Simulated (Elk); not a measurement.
## Magnetic state of NiI2 from several starts

Aim: find out whether NiI2 carries moments, and which collinear order costs least.

Method: PBE with U = 6.00 eV on Ni d; all-electron APW+lo, Dirac cores, scalar-relativistic bands, in Elk 11.2.3 (patched build).

This is a report of a sequence of runs, with most program output left out.

The database entry behind the starting cell differs from later determinations by our own check (an axis about 0.9 % short against later determinations), so it need not match the best structure at ambient conditions.

### 1. Set-up

It takes space group R-3m (No. 166, trigonal). Conventional cell: a = 3.892 Å, b = 3.892 Å, c = 19.634 Å, α = 90.00°, β = 90.00°, γ = 120.00°. Ni has 6 I at 2.78 Å nearest. Nearest to I lie 3 Ni at 2.78 Å. Farther neighbours and most contacts between anions are not listed.

### 2. Run 1 (ferro +)

The parallel start comes first: it fits the smallest cell, keeps the most symmetry and shows whether parallel moments form. A Hubbard term is added for the open shell, at a value in common use.

The last three numbers of an atom's line are a seed field in its sphere. It points against the wanted moment and shrinks by the factor reducebf each loop.

elk.in

```
tasks
  0

xctype
  20

rgkmax
  7.0

nempty
  8

swidth
  0.001837

reducebf
  0.6

epsengy
  1e-05

maxscl
  100

lmaxi
  3

lmaxo
  10

lmaxapw
  10

spinpol
  .true.

sppath
  './'

avec
  3.67740703852 2.12315194353 12.36762757703
  -3.67740703852 2.12315194353 12.36762757703
  0.00000000000 -4.24630388725 12.36762757703

atoms
  2
  'Ni.in'
  1
  0.0000000000 0.0000000000 0.0000000000   0.000000 0.000000 -0.200000
  'I.in'
  2
  0.2500000000 0.2500000000 0.2500000000   0.000000 0.000000 0.000000
  0.7500000000 0.7500000000 0.7500000000   0.000000 0.000000 0.000000

ngridk
  8 8 8

dft+u
  1 1
  1 2 0.220496 0.000000
```

The run is started by

```sh
$ OMP_NUM_THREADS=16 elk
```

Run time: 6.8 min. Hardware: 16 threads of Arm Neoverse V2, shared host; peak memory 2.1 GiB; 69 min of CPU time.

Spin moment in the muffin-tin sphere by atom:

```tsv
atom	spin moment in the muffin-tin sphere (μB)
Ni1	-1.59
I2	-0.15
I3	-0.15
```

Numbers from this step:

```
density of states at the Fermi level : 2.28e-6 states/eV/cell
moment between the spheres           : -0.1209 μB
magnetization                        : -2.000 μB
final state                          : ferromagnetic
```

The seeded moments ended reversed as a whole, which leaves the pattern as it was.

After 38 cycles the largest moment stands at 1.59 μB.

### 3. Run 2 (antiferro q=(0,0,1/2) +-)

An opposed order shows whether the pairs that it reverses prefer unlike signs.

The cell is doubled to 6 atoms to hold this order. Its mesh is chosen so that both cells sample the same points.

elk.in

```
tasks
  0

xctype
  20

rgkmax
  7.0

nempty
  8

swidth
  0.001837

reducebf
  0.6

epsengy
  1e-05

maxscl
  100

lmaxi
  3

lmaxo
  10

lmaxapw
  10

spinpol
  .true.

sppath
  './'

avec
  3.67740703852 2.12315194353 12.36762757703
  -3.67740703852 2.12315194353 12.36762757703
  0.00000000000 -8.49260777449 24.73525515406

atoms
  2
  'Ni.in'
  2
  0.0000000000 0.0000000000 0.0000000000   0.000000 0.000000 -0.200000
  0.0000000000 0.0000000000 0.5000000000   0.000000 0.000000 0.200000
  'I.in'
  4
  0.2500000000 0.2500000000 0.1250000000   0.000000 0.000000 0.000000
  0.2500000000 0.2500000000 0.6250000000   0.000000 0.000000 0.000000
  0.7500000000 0.7500000000 0.3750000000   0.000000 0.000000 0.000000
  0.7500000000 0.7500000000 0.8750000000   0.000000 0.000000 0.000000

ngridk
  8 8 4

dft+u
  1 1
  1 2 0.220496 0.000000
```

The run is started by

```sh
$ OMP_NUM_THREADS=16 elk
```

It took 44 min on 16 threads; peak memory 3.7 GiB.

Spin moment in the muffin-tin sphere by atom:

```tsv
atom	spin moment in the muffin-tin sphere (μB)
Ni1	-1.59
Ni2	1.59
I3	-0.05
I4	0.05
I5	0.05
I6	-0.05
```

Read from the output:

| Quantity | Value |
| --- | --- |
| density of states at the Fermi level | 9.18e-7 states/eV/cell |
| moment between the spheres | 0 μB |
| magnetization | 0 μB |
| final state | antiferromagnetic |

The seeded moments ended reversed as a whole, which leaves the pattern as it was.

It lies 1.54 meV a seeded atom over the first start, and its largest moment is 1.59 μB against 1.59 μB.

### 4. Start 3: no spin polarisation

A run without seeds gives the energy of the state without moments.

elk.in

```
tasks
  0

xctype
  20

rgkmax
  7.0

nempty
  8

swidth
  0.001837

epsengy
  1e-05

maxscl
  100

lmaxi
  3

lmaxo
  10

lmaxapw
  10

sppath
  './'

avec
  3.67740703852 2.12315194353 12.36762757703
  -3.67740703852 2.12315194353 12.36762757703
  0.00000000000 -4.24630388725 12.36762757703

atoms
  2
  'Ni.in'
  1
  0.0000000000 0.0000000000 0.0000000000   0.000000 0.000000 0.000000
  'I.in'
  2
  0.2500000000 0.2500000000 0.2500000000   0.000000 0.000000 0.000000
  0.7500000000 0.7500000000 0.7500000000   0.000000 0.000000 0.000000

ngridk
  8 8 8

dft+u
  1 1
  1 2 0.220496 0.000000
```

The run is started by

```sh
$ OMP_NUM_THREADS=16 elk
```

Elapsed: 62 s, on 16 threads; peak memory 1.3 GiB.

Numbers from this step:

- density of states at the Fermi level: 5.716 states/eV/cell
- final state: non-magnetic (no spin polarisation)

It lies 1697 meV a seeded atom over the first start.

### 5. The states side by side

These are free energies at a smearing of 0.05 eV, so its entropy term is in the differences. They are divided by the number of seeded atoms, so that cells of unlike size compare. Wavevectors q in the names are fractions of the reciprocal vectors of the first run's cell.

Orders:

```tsv
start	final state	typed order kept	energy over the lowest (meV a seeded atom)	largest sphere moment (μB)	net moment (μB a primitive cell)	DOS at the Fermi level (states/eV a primitive cell)	mesh matched	CPU time (s)
ferro +	ferromagnetic	yes	0	1.588	2	0	yes	4146
antiferro q=(0,0,1/2) +-	antiferromagnetic	yes	1.54	1.586	0	0	yes	30897
no spin polarisation	non-magnetic	-	1697	0	0	5.716	yes	656.2
```

### 6. Outcome

* lowest state found: ferromagnetic (typed ferro +)
* largest site moment: 1.59 μB
* next state: antiferromagnetic, 1.54 meV a seeded atom higher
* run without spin seeds, over the lowest: 1697 meV a seeded atom

**Reading.** The lowest state found is ferromagnetic, reached from the start ferro +, with moments up to 1.59 μB. The two lowest states lie so close that the mesh, the functional or spin–orbit coupling could swap them. Under a U a spinless open shell is left with part-filled orbitals, which the U penalises, so its energy is no clean measure of what the moments gain. This is the lowest of 3 finished starts, no proof of the ground state.

[Logs and program files are shortened in this print: banners, set-up blocks, solver, clock and traceback lines can be left out without a mark of their own.]

[Logs are printed without paths, hosts, clocks, repeated set-up lines and the standing remarks that a program may print on its own settings, such as how far it seeks lower states.]

[Hosts, paths, dates, database ids (printed as entryN), source tags and the programs' standing remarks are cut or masked in the printed files.]

[Where a cell is said to come from a database of computed structures, the database is the Materials Project.]
